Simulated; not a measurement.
# Bands by layer and vacuum level of the (100) face of bcc Li (8-atom slab)

How far below the vacuum do the levels of the (100) face of bcc Li (8-atom slab) lie, and where along the normal do they sit?

Calculated with an electronic-structure code; DFT, PBEsol, plane-wave PAW, default files, scalar-relativistic.

### 1. Set-up

The structure is cubic, space group Im-3m (No. 229). Conventional cell: a = 3.509 Å, b = 3.509 Å, c = 3.509 Å, α = 90.00°, β = 90.00°, γ = 90.00°. Nearest to Li lie 8 Li at 3.04 Å.

### 2. The crystal that the slab is cut from

The crystal itself, as given and without relaxation, is the reference for what the surface changes.

input.yaml

```yaml
crystal:
  lattice:
    - [-1.75465, 1.75465, 1.75465]
    - [1.75465, -1.75465, 1.75465]
    - [1.75465, 1.75465, -1.75465]
  atoms:
    - { symbol: Li, position: [0.0, 0.0, 0.0] }
kpoints:
  mp_grid: { grid: [16, 16, 16] }
scf:
  occupations: { method: fermi_dirac, width: 0.05 }
  n_extra_bands: 12
hamiltonian:
  xc: pbesol
  pseudopotentials: { kind: paw }
output:
  forces: true
  stress: true
  efg: { contact_densities: true }
  dos:
    projected: true
    de: 0.05
    e_range: [-30, 12]
    nscf_kmesh: { grid: [22, 22, 22] }
```

Launch:

```sh
$ dft run input.yaml --threads 4 --pin off --max-ram 10240MiB --backend cpu --events-out ev --progress --plain --runs-dir out
```

Numbers of over 12 decimals in the logs are rounded to 6 here.

What it wrote:

```text
scf.n_extra_bands = 12 over 2 filled bands (N_el = 3.0): the run solves 14 bands
Engine: dft, aarch64-unknown-linux-gnu
Pseudopotentials: kind: paw
Pseudopotential: Li, paw, valence charge 3, recommended cutoff 420 eV (normal), Li.paw
Functional definition: PBEsol
  exchange = pbesol_x
  correlation = pbesol_c
Crystal: 1 atoms, lattice volume = 21.609 Å³
Basis set: ecut = 420 eV, 429 PW (Γ), exchange–correlation on 48×48×48 points (8 copies of the dense FFT grid, shifted against one another)
Bands: 14, of which v1, the nominal top of the filled ones, is band 2 counted from 1 (1 counted from 0)
Symmetry: 48 space group operations
Space group: Im-3m (ITA 229), of the structure as read, at distance tolerance 2.8e-5 Å
k-points: 145 of 4096
Non-local potential: Li, projectors of the file, l = 0: 3, l = 1: 2, l = 2: 1
PAW form: soft (Blöchl's): semilocal exchange-correlation on the pseudo side does not see the compensation charge
PAW one-centre angular grid: Li, 110 points (default); XC on 64 Gauss nodes
Initial density: superposition of atomic densities (neutral atoms: chi_scale 0, normalization atom), corrected by the library's trained network
Initial wavefunctions: pseudopotential atomic-orbital guess
Functional: x = pbesol(κ = 0.804, μ = 0.123457), c = pbesol(β = 0.046)
SCF iter   1: F=—  HF=-202.996991 eV  |F-HF|=—  |Δ(HF+E_count)|=         —  Δρ=1.40e-3  dr2=1.27e-4  ethr=1.77e-3  ⟨swp⟩=4.5  Hψ=9878  notcnv=0  defer=413
preconditioner: auto → none  [metal: Δε(μ)=0.036 eV  Ē_g=21.195 eV  σ=0.050 eV  W_gap=0.18  n_scr=0 (ndim 8)  ℏωp=8.0 eV  f_vac=0.000  D(μ)=0.55/eV (n_scr^D=0)]
SCF iter   2: F=—  HF=-202.996508 eV  |F-HF|=—  |Δ(HF+E_count)|=   4.83e-4  Δρ=5.38e-4  dr2=1.80e-5  ethr=4.23e-6  ⟨swp⟩=2.0  Hψ=3371  notcnv=0  defer=668
SCF iter   3: F=—  HF=-202.996425 eV  |F-HF|=—  |Δ(HF+E_count)|=   8.33e-5  Δρ=1.89e-5  dr2=4.56e-8  ethr=6.00e-7  ⟨swp⟩=2.0  Hψ=1391  notcnv=0  defer=668
iter 4 did not close the SCF: its close was put off for the readings that it lacked (scf_convergence_deferred on its scf_iter line)
SCF iter   4: F=-202.996425 eV  HF=-202.996425 eV  |F-HF|=7.14e-10  |Δ(HF+E_count)|=   4.23e-7  Δρ=1.63e-6  dr2=3.34e-10  ethr=1.52e-9  ⟨swp⟩=2.0  Hψ=1392  notcnv=0  defer=668
iter 5 did not close the SCF: its close was put off for the readings that it lacked (scf_convergence_deferred on its scf_iter line)
SCF iter   5: F=-202.996425 eV  HF=-202.996425 eV  |F-HF|=5.68e-14  |Δ(HF+E_count)|=  7.53e-10  Δρ=2.59e-8  dr2=4.35e-14  ethr=1.11e-11  ⟨swp⟩=2.4  Hψ=1398  notcnv=0  defer=668
SCF iter   6: F=-202.996425 eV  HF=-202.996425 eV  |F-HF|=0.00e0  |Δ(HF+E_count)|=  5.68e-14  Δρ=7.65e-10  dr2=4.52e-17  ethr=1.00e-12  ⟨swp⟩=5.2  Hψ=8731  notcnv=0
SCF 1 converged in 6 iterations: F = -202.996425 eV  dr2 = 4.52e-17
  greatest PAW one-centre occupation: 0.999 electrons in one spin orbital (limit 2), on the Li atom at site 0 (counted from 0), in its partial waves of l = 0
NSCF: frozen V_eff on 328 k-points
SCF converged after 6 iterations
Free energy (F): -202.996425 eV
Harris-Foulkes:  -202.996425 eV  (|F-HF|=0.00e0)
Internal energy: -202.992116 eV  (E = F + TS)
E sigma→0 (E₀):  -202.994270 eV
Entropy (-TS):   -0.004309 eV (-4.309 meV/atom)
Fermi energy:    0.816696 eV
--- Per-component energies (eV) ---
  E_band       = -90.946376
  E_kinetic    = 20.952148
  E_local      = -133.908361  (includes V_loc(G=0)·N_el)
  E_nonlocal   = -33.222638
  E_hartree    = 39.754239
  E_xc         = -9.785655
  E_vxc        = -12.665770  (∫ρ·V_xc dr)
  E_paw        = -19.584264  (= ΣΔE_a)
  E_vpaw       = -11.610244  (= ΣTr[D̂ρ^β])
  E_aug_tail   = 0.000010  (compensation charges beyond the density's cutoff)
  E_ewald      = -67.197595
  E_smearing   = -0.004309  (= −TS)
  E_closure    = -0.000000  (closes the sum)
  Σ components = -202.996425   (vs F -202.996425, Δ=0.00e0)
--- Forces (eV/Å), atoms counted from 1 ---
  atom   1  Li     0.00000000     0.00000000    -0.00000000
  max |Σ_I F_I| component: 1.62e-32 eV/Å
--- Stress (GPa, compression-positive) ---
       -0.798606      -0.000000       0.000000
       -0.000000      -0.798606       0.000000
        0.000000      -0.000000      -0.798606
  P = ⅓ Tr σ = -0.7986 GPa (-7.986 kbar)
--- PAW observables at the nuclei: V_zz in 10²¹ V/m², potentials from the cell's mean, atoms counted from 1 ---
  atom   1  Li V_zz =    +0.000000   η = 0.0000   by run symmetry: forbidden
            electrostatic potential = -160.576647 V   contact ρ = 93.249284 e/Å³
--- Band table (eV; the first three rows and the last of 145) ---
  k-point 0: bands = [-45.2243, -2.6561, 14.8472, 14.8472, 14.8472, 19.3810, ... 8 higher]
  k-point 1: bands = [-45.2237, -2.5838, 14.3582, 14.4831, 14.7227, 18.2998, ... 8 higher]
  k-point 2: bands = [-45.2219, -2.3670, 12.9429, 13.7092, 14.3698, 17.2906, ... 8 higher]
  k-point 144: bands = [-45.1976, 6.1318, 6.1318, 6.1318, 8.3111, 8.3111, ... 8 higher]
```

The job ended after 1.5 s (4 threads of Arm Neoverse V1, shared host; peak memory 0.3 GiB).

Numbers from this step:

- free energy: -202.9964 eV
- energy at zero smearing: -202.9943 eV
- smearing term TS: 0.004309 eV
- Fermi energy: 0.8167 eV
- symmetry operations: 48
- pressure: -0.7986 GPa
- zero of energy: Fermi level
- share of occupied states in no projected shell: 0.0879 of the occupied states in the window
- DOS at the Fermi level: 0.485 states/eV/cell

Recipe: projected DOS times atomic cross section and asymmetry factor (unpolarised light, 45° from the beam), occupied states only, Fermi edge at 77 K, a Lorentzian width of 0.2 eV growing by 0.03 eV per eV of binding energy, and a resolution of 0.2 eV. Curves are cut 10 eV under the photon energy, above any shell that the free atom's threshold puts out of reach, or at the lower edge of the window: 5 eV at 21.2 eV, 5 eV at 60 eV, 5 eV at 100 eV, 5 eV at 1486.7 eV and 5 eV at 8047.8 eV. Matrix elements of the solid and inelastic losses aren't modelled, nor non-dipole terms, which matter above 3 keV.

How the area divides among the shells (%):

```
 shell  21.2 eV  60 eV  100 eV  1486.7 eV  8047.8 eV
 Li 2s     98.4   99.3    99.5      100.0      100.0
Li 2p*      1.6    0.7     0.5        0.0        0.0
```

Cross sections used, in Mb an electron:

| shell | 21.2 eV | 60 eV | 100 eV | 1486.7 eV | 8047.8 eV |
| --- | --- | --- | --- | --- | --- |
| Li 2s | 0.47 | 0.060 | 0.018 | 1.1e-5 | 4.6e-8 |
| Li 2p* | 0.075 | 0.0036 | 8.0e-4 | 3.3e-8 | 2.3e-11 |

At the Fermi level the DOS is 0.48 states/eV a cell.

### 3. Relaxing the atoms

System of this step: Li. The cell holds 8 atoms: 8 Li. Its edges and angles: a = 3.509 Å, b = 3.509 Å, c = 25.283 Å, α = 90.0°, β = 90.0°, γ = 90.0°. It derives from Li. How the cell was made: stoichiometric; both faces alike. Regions: L1, 1 atom (1 Li); L2, 1 atom (1 Li); L3, 1 atom (1 Li); mid, 2 atoms (2 Li); rest, 3 atoms (3 Li). Vacuum lies along c.

The cut or typed positions aren't at rest, and spectra shift with geometry, so the relaxation comes first. 2 atoms are held to stand for the bulk.

input.yaml

```yaml
crystal:
  lattice:
    - [3.5093, 0.0, 0.0]
    - [0.0, 3.5093, 0.0]
    - [0.0, 0.0, 25.28255]
  atoms:
    - { symbol: Li, position: [1.0, 1.0, 0.74290568] }
    - { symbol: Li, position: [0.5, 0.5, 0.673504057] }
    - { symbol: Li, position: [1.0, 1.0, 0.604102434] }
    - { symbol: Li, position: [0.5, 0.5, 0.534700811] }
    - { symbol: Li, position: [1.0, 1.0, 0.465299189] }
    - { symbol: Li, position: [0.5, 0.5, 0.395897566] }
    - { symbol: Li, position: [1.0, 1.0, 0.326495943] }
    - { symbol: Li, position: [0.5, 0.5, 0.25709432] }
kpoints:
  mp_grid: { grid: [8, 8, 1] }
scf:
  occupations: { method: fermi_dirac, width: 0.05 }
  n_extra_bands: 8
hamiltonian:
  xc: pbesol
  pseudopotentials: { kind: paw }
output:
  forces: true
  write_potential: true
  volumetric_format: []
relax:
  f_tol: 0.03
  max_steps: 45
  constraints: [{ sites: [3, 4] }]
```

What it wrote:

```text
[...]
Crystal: 8 atoms, lattice volume = 311.359 Å³
Basis set: ecut = 420 eV, 6097 PW (Γ), exchange–correlation on 48×48×360 points (8 copies of the dense FFT grid, shifted against one another)
Bands: 20, of which v1, the nominal top of the filled ones, is band 12 counted from 1 (11 counted from 0)
Symmetry: 16 space group operations
[...]
k-points: 15 of 64
[...]
SCF iter   1: F=—  HF=-1623.260195 eV  |F-HF|=—  |Δ(HF+E_count)|=         —  Δρ=1.23e-3  dr2=2.87e-2  ethr=1.77e-3  ⟨swp⟩=8.5  Hψ=1899  notcnv=0  defer=1
[...]
SCF iter   6: F=-1623.253661 eV  HF=-1623.253661 eV  |F-HF|=3.19e-10  |Δ(HF+E_count)|=   3.11e-8  Δρ=4.32e-7  dr2=1.77e-9  ethr=2.23e-10  ⟨swp⟩=5.5  Hψ=1351  notcnv=0
SCF 1 converged in 6 iterations: F = -1623.253661 eV  dr2 = 1.77e-9
[...]
relax step   1: F+E_penalty+E_count = -1623.25366090 eV  Δ(F+E_penalty+E_count) = +0.000e0 eV  max|allowed force component| = 7.054e-2 eV/Å  Δτ_max = 0.0000 Å  (6 SCF iters, dr2 threshold 2.25e-5 eV, accepted)
[...]
iter 1 solved again at ethr=1.39e-3 eV; its pass at ethr=3.10e-3 eV (dr2=3.34e-1 eV) is discarded
[...]
SCF iter   6: F=-1623.263765 eV  HF=-1623.263765 eV  |F-HF|=6.10e-9  |Δ(HF+E_count)|=   1.98e-8  Δρ=6.63e-7  dr2=6.22e-9  ethr=3.95e-10  ⟨swp⟩=5.6  Hψ=1323  notcnv=0
SCF 2 converged in 6 iterations: F = -1623.263765 eV  dr2 = 6.22e-9
relax step   2: F+E_penalty+E_count = -1623.26376480 eV  Δ(F+E_penalty+E_count) = -1.010e-2 eV  max|allowed force component| = 1.811e-2 eV/Å  Δτ_max = 0.1117 Å  (6 SCF iters, accepted)
[...]
SCF iter   6: F=-1623.266694 eV  HF=-1623.266694 eV  |F-HF|=1.27e-9  |Δ(HF+E_count)|=   1.01e-7  Δρ=1.10e-6  dr2=9.67e-9  ethr=4.17e-10  ⟨swp⟩=7.8  Hψ=1306  notcnv=0
SCF 3 converged in 6 iterations: F = -1623.266694 eV  dr2 = 9.67e-9
[...]
relax step   3: F+E_penalty+E_count = -1623.26669409 eV  Δ(F+E_penalty+E_count) = -2.929e-3 eV  max|allowed force component| = 3.666e-3 eV/Å  Δτ_max = 0.1135 Å  (6 SCF iters, accepted)
NSCF: frozen V_eff on 15 k-points
the band table was solved once a step of the walk had ended and its energy, with any forces and stress, was formed, with the checks that follow a solve (2159 applications of the Hamiltonian). They found nothing against the state; the energy, forces and stress were not computed again (output.eigenvalues in the input reference)
WARN: The output density's exchange-correlation potential varies sharply where the density is thin. Do not read a vacuum level from v_tot or v_xc, or from such a field of the output density. On a cell that repeats whose density bears no net charge and no dipole along the vacuum's axis use v_es (v_loc + v_h of the components); under efield.dipole_correction with no amplitude use v_es + v_field, which holds any externa [...]
SCF converged after 6 iterations
Free energy (F): -1623.266694 eV
[...]
Internal energy: -1623.240208 eV  (E = F + TS)
E sigma→0 (E₀):  -1623.253451 eV
Entropy (-TS):   -0.026486 eV (-3.311 meV/atom)
Fermi energy:    -0.786671 eV
[...]
--- Forces (eV/Å), atoms counted from 1 ---
  atom   1  Li     0.00000000     0.00000000    -0.00195874
  atom   2  Li     0.00000000     0.00000000     0.00327944
  atom   3  Li     0.00000000     0.00000000     0.00366587
  atom   4  Li     0.00000000     0.00000000    -0.03921585
  atom   5  Li     0.00000000     0.00000000     0.03921585
  atom   6  Li     0.00000000     0.00000000    -0.00366587
  atom   7  Li     0.00000000     0.00000000    -0.00327944
  atom   8  Li     0.00000000     0.00000000     0.00195874
  max |Σ_I F_I| component: 5.64e-18 eV/Å
--- Band table (eV; the first three rows and the last of 15) ---
  k-point 0: bands = [... 8 lower, -4.2175, -3.8691, -3.2624, -2.4709, -1.5285, -0.5739, 0.3656, 1.5899, ... 4 higher]
  k-point 1: bands = [... 8 lower, -4.0745, -3.7262, -3.1184, -2.3282, -1.3859, -0.4305, 0.5032, 1.6965, ... 4 higher]
  k-point 2: bands = [... 8 lower, -3.6435, -3.2965, -2.6881, -1.9081, -0.9831, -0.0680, 0.7027, 1.0434, ... 4 higher]
  k-point 14: bands = [... 8 lower, -0.5200, -0.5200, -0.0804, -0.0804, 0.7469, 0.7469, 1.7422, 1.7422, ... 4 higher]
--- Relaxed structure (3 steps of the walk, 3 accepted, 0 SCFs on fresh bases) ---
  F+E_penalty+E_count = -1623.26669409 eV   max|allowed force component| = 3.666e-3 eV/Å
  atoms:
    - { symbol: Li, position: [1.0, 1.0, 0.734896] }
    - { symbol: Li, position: [0.5, 0.5, 0.665360] }
    - { symbol: Li, position: [1.0, 1.0, 0.600581] }
    - { symbol: Li, position: [0.5, 0.5, 0.534700811] }
    - { symbol: Li, position: [1.0, 1.0, 0.465299] }
    - { symbol: Li, position: [0.5, 0.5, 0.399419] }
    - { symbol: Li, position: [1.0, 1.0, 0.334640] }
    - { symbol: Li, position: [0.5, 0.5, 0.265104] }
```

Elapsed: 4.1 s, on 4 threads; peak memory 0.55 GiB; 15 s of CPU time.

Relaxation path:

```csv
step,energy less that of the first step (eV),largest force component (eV/Å)
1,0.0000,0.0705
2,-0.0101,0.0181
3,-0.0130,0.0037
```

The run keeps the 16 symmetry operations that it works with, so distortions that break them were not tested.

The atoms that moved most (Å):

| atom | dx | dy | dz | length |
| --- | --- | --- | --- | --- |
| Li2 | 0.000 | 0.000 | -0.206 | 0.206 |
| Li7 | 0.000 | 0.000 | 0.206 | 0.206 |
| Li1 | 0.000 | 0.000 | -0.203 | 0.203 |
| Li8 | 0.000 | 0.000 | 0.203 | 0.203 |
| Li3 | 0.000 | 0.000 | -0.089 | 0.089 |
| Li6 | 0.000 | 0.000 | 0.089 | 0.089 |

Numbers from this step:

```
free energy               : -1623.2667 eV
energy at zero smearing   : -1623.2535 eV
smearing term TS          : 0.02649 eV
Fermi energy              : -0.7867 eV
symmetry operations       : 16
work function, upper face : 3.022 eV
work function, lower face : 3.022 eV
```

The relaxation ends 1.6 meV an atom lower, with a largest force component of 0.0037 eV/Å on the free atoms.

### 4. Layer-resolved bands, DOS and potential

The main run: bands along the zone's path, each state's share in the top and middle regions, the DOS and the planar potential.

input.yaml

```yaml
crystal:
  lattice:
    - [3.5093, 0.0, 0.0]
    - [0.0, 3.5093, 0.0]
    - [0.0, 0.0, 25.28255]
  atoms:
    - { symbol: Li, position: [1.0, 1.0, 0.7348957661] }
    - { symbol: Li, position: [0.5, 0.5, 0.6653596129] }
    - { symbol: Li, position: [1.0, 1.0, 0.6005808483] }
    - { symbol: Li, position: [0.5, 0.5, 0.534700811] }
    - { symbol: Li, position: [1.0, 1.0, 0.465299189] }
    - { symbol: Li, position: [0.5, 0.5, 0.3994191517] }
    - { symbol: Li, position: [1.0, 1.0, 0.3346403871] }
    - { symbol: Li, position: [0.5, 0.5, 0.2651042339] }
kpoints:
  mp_grid: { grid: [10, 10, 1] }
scf:
  occupations: { method: fermi_dirac, width: 0.05 }
  n_extra_bands: 11
hamiltonian:
  xc: pbesol
  pseudopotentials: { kind: paw }
output:
  forces: true
  write_potential: true
  volumetric_format: []
  efg: { contact_densities: true }
  dos:
    projected: true
    de: 0.05
    e_range: [-30, 12]
    method: { smearing: { sigma: 0.15, scheme: gaussian } }
  eigenstates:
    kpoints:
      - [0.5, 0.5, 0.0]
      - [0.475, 0.475, 0.0]
      - [0.45, 0.45, 0.0]
      - [0.425, 0.425, 0.0]
      - [0.4, 0.4, 0.0]
      - [0.375, 0.375, 0.0]
      # [... 40 more points ...]
      - [0.5, 0.42857143, 0.0]
      - [0.5, 0.46428571, 0.0]
    e_range: [-8.0, 4.0]
    unfold:
      supercell_matrix: [[1, 0, 0], [0, 1, 0], [0, 0, 1]]
      layers:
        axis: 3
        edges: [0.106892, 0.36703, 0.398074, 0.601926, 0.632969, 0.893107]
```

What it wrote:

```text
[...]
Crystal: 8 atoms, lattice volume = 311.359 Å³
Basis set: ecut = 420 eV, 6097 PW (Γ), exchange–correlation on 48×48×360 points (8 copies of the dense FFT grid, shifted against one another)
Bands: 23, of which v1, the nominal top of the filled ones, is band 12 counted from 1 (11 counted from 0)
Symmetry: 16 space group operations
[...]
k-points: 21 of 100
[...]
SCF iter   1: F=—  HF=-1623.238892 eV  |F-HF|=—  |Δ(HF+E_count)|=         —  Δρ=1.16e-3  dr2=1.63e-2  ethr=1.77e-3  ⟨swp⟩=7.1  Hψ=2819  notcnv=0  defer=16
[...]
SCF iter   6: F=-1623.233420 eV  HF=-1623.233420 eV  |F-HF|=2.03e-9  |Δ(HF+E_count)|=   4.02e-8  Δρ=5.40e-7  dr2=2.18e-9  ethr=2.05e-10  ⟨swp⟩=12.7  Hψ=2899  notcnv=0
SCF 1 converged in 6 iterations: F = -1623.233420 eV  dr2 = 2.18e-9
[...]
SCF converged after 6 iterations
Free energy (F): -1623.233420 eV
[...]
Internal energy: -1623.194608 eV  (E = F + TS)
E sigma→0 (E₀):  -1623.214014 eV
Entropy (-TS):   -0.038811 eV (-4.851 meV/atom)
Fermi energy:    -0.765087 eV
[...]
--- Forces (eV/Å), atoms counted from 1 ---
  atom   1  Li     0.00000000     0.00000000    -0.00905578
  atom   2  Li     0.00000000     0.00000000     0.00927956
  atom   3  Li     0.00000000     0.00000000     0.00079008
  atom   4  Li     0.00000000     0.00000000    -0.04788942
  atom   5  Li     0.00000000     0.00000000     0.04788942
  atom   6  Li     0.00000000     0.00000000    -0.00079008
  atom   7  Li     0.00000000     0.00000000    -0.00927956
  atom   8  Li     0.00000000     0.00000000     0.00905578
  max |Σ_I F_I| component: 1.73e-18 eV/Å
[...]
atom   1  Li V_zz =    +0.059705   η = 0.0000   by run symmetry: allowed
            electrostatic potential = -158.254249 V   contact ρ = 93.248668 e/Å³
  atom   2  Li V_zz =    +0.009168   η = 0.0000   by run symmetry: allowed
            electrostatic potential = -159.091144 V   contact ρ = 93.246813 e/Å³
  atom   3  Li V_zz =    +0.005011   η = 0.0000   by run symmetry: allowed
            electrostatic potential = -159.110583 V   contact ρ = 93.272605 e/Å³
  atom   4  Li V_zz =    -0.004163   η = 0.0000   by run symmetry: allowed
            electrostatic potential = -159.094198 V   contact ρ = 93.260862 e/Å³
  atom   5  Li V_zz =    -0.004163   η = 0.0000   by run symmetry: allowed
            electrostatic potential = -159.094198 V   contact ρ = 93.260862 e/Å³
  atom   6  Li V_zz =    +0.005011   η = 0.0000   by run symmetry: allowed
            electrostatic potential = -159.110583 V   contact ρ = 93.272605 e/Å³
  atom   7  Li V_zz =    +0.009168   η = 0.0000   by run symmetry: allowed
            electrostatic potential = -159.091144 V   contact ρ = 93.246813 e/Å³
  atom   8  Li V_zz =    +0.059705   η = 0.0000   by run symmetry: allowed
            electrostatic potential = -158.254249 V   contact ρ = 93.248668 e/Å³
--- Band table (eV; the first three rows and the last of 21) ---
  k-point 0: bands = [... 8 lower, -4.2007, -3.8561, -3.2453, -2.4561, -1.5190, -0.5658, 0.3729, 1.5945, ... 7 higher]
  k-point 1: bands = [... 8 lower, -4.1092, -3.7646, -3.1531, -2.3646, -1.4272, -0.4731, 0.4628, 1.6681, ... 7 higher]
  k-point 2: bands = [... 8 lower, -3.8339, -3.4899, -2.8771, -2.0930, -1.1609, -0.2166, 0.6794, 1.6392, ... 7 higher]
  k-point 20: bands = [... 8 lower, -0.5033, -0.5033, -0.0674, -0.0674, 0.7644, 0.7644, 1.7580, 1.7580, ... 7 higher]
```

Wall time 5.9 s (4 threads); peak memory 0.61 GiB; 23 s of CPU time.

This step gave:

```yaml
free_energy: -1623.2334 eV
energy_at_zero_smearing: -1623.2140 eV
smearing_term_ts: 0.03881 eV
fermi_energy: -0.7651 eV
share_of_occupied_states_in_no_projected_shell: 0.0915 of the occupied states in the window
dos_at_the_fermi_level: 4.525 states/eV/cell
work_function_upper_face: 2.979 eV
work_function_lower_face: 2.979 eV
```

A(k,E), total over k along the path and E. Zero: Fermi level.

Ten even steps from '0' (0.0 eV⁻¹) to '9' (5.1 eV⁻¹), each cell a mean:
```
989744355343334552000012565129
433354640123332235666665200155
345536432000000021000000001622
543464311333223335100000026465
656643123100100124720002566446
775331211233333211586666664787
134223123100000123177777579621
002432210233333211337779972000
000232223100000132235875100000
000024231233333213243000000000
000002433321112333420000000000
000000144323332344100000000000
000000002454445420000000000000
000000000012321000000000000000
000000000000000000000000000000
000000000000000000000000000000
000000000000000000000000000000
000000000000000000000000000000
000000000000000000000000000000
000000000000000000000000000000
000000000000000000000000000000
000000000000000000000000000000
```
Columns: k along the path (Å⁻¹) from 0 to 3.06; rows upwards: E (eV) from -7.7 to 2.97.

[end of part 1 of 2]

[Logs are printed without paths, hosts, clocks, repeated set-up lines and the standing remarks that a program may print on its own settings, such as how far it seeks lower states.]

[Hosts, paths, dates, database ids (printed as entryN), source tags and the programs' standing remarks are cut or masked in the printed files.]

[Maps of the electrostatic potential energy from the program leave out the sawtooth potential of an applied field or a dipole correction, so their vacuum need not be flat; work functions include it.]
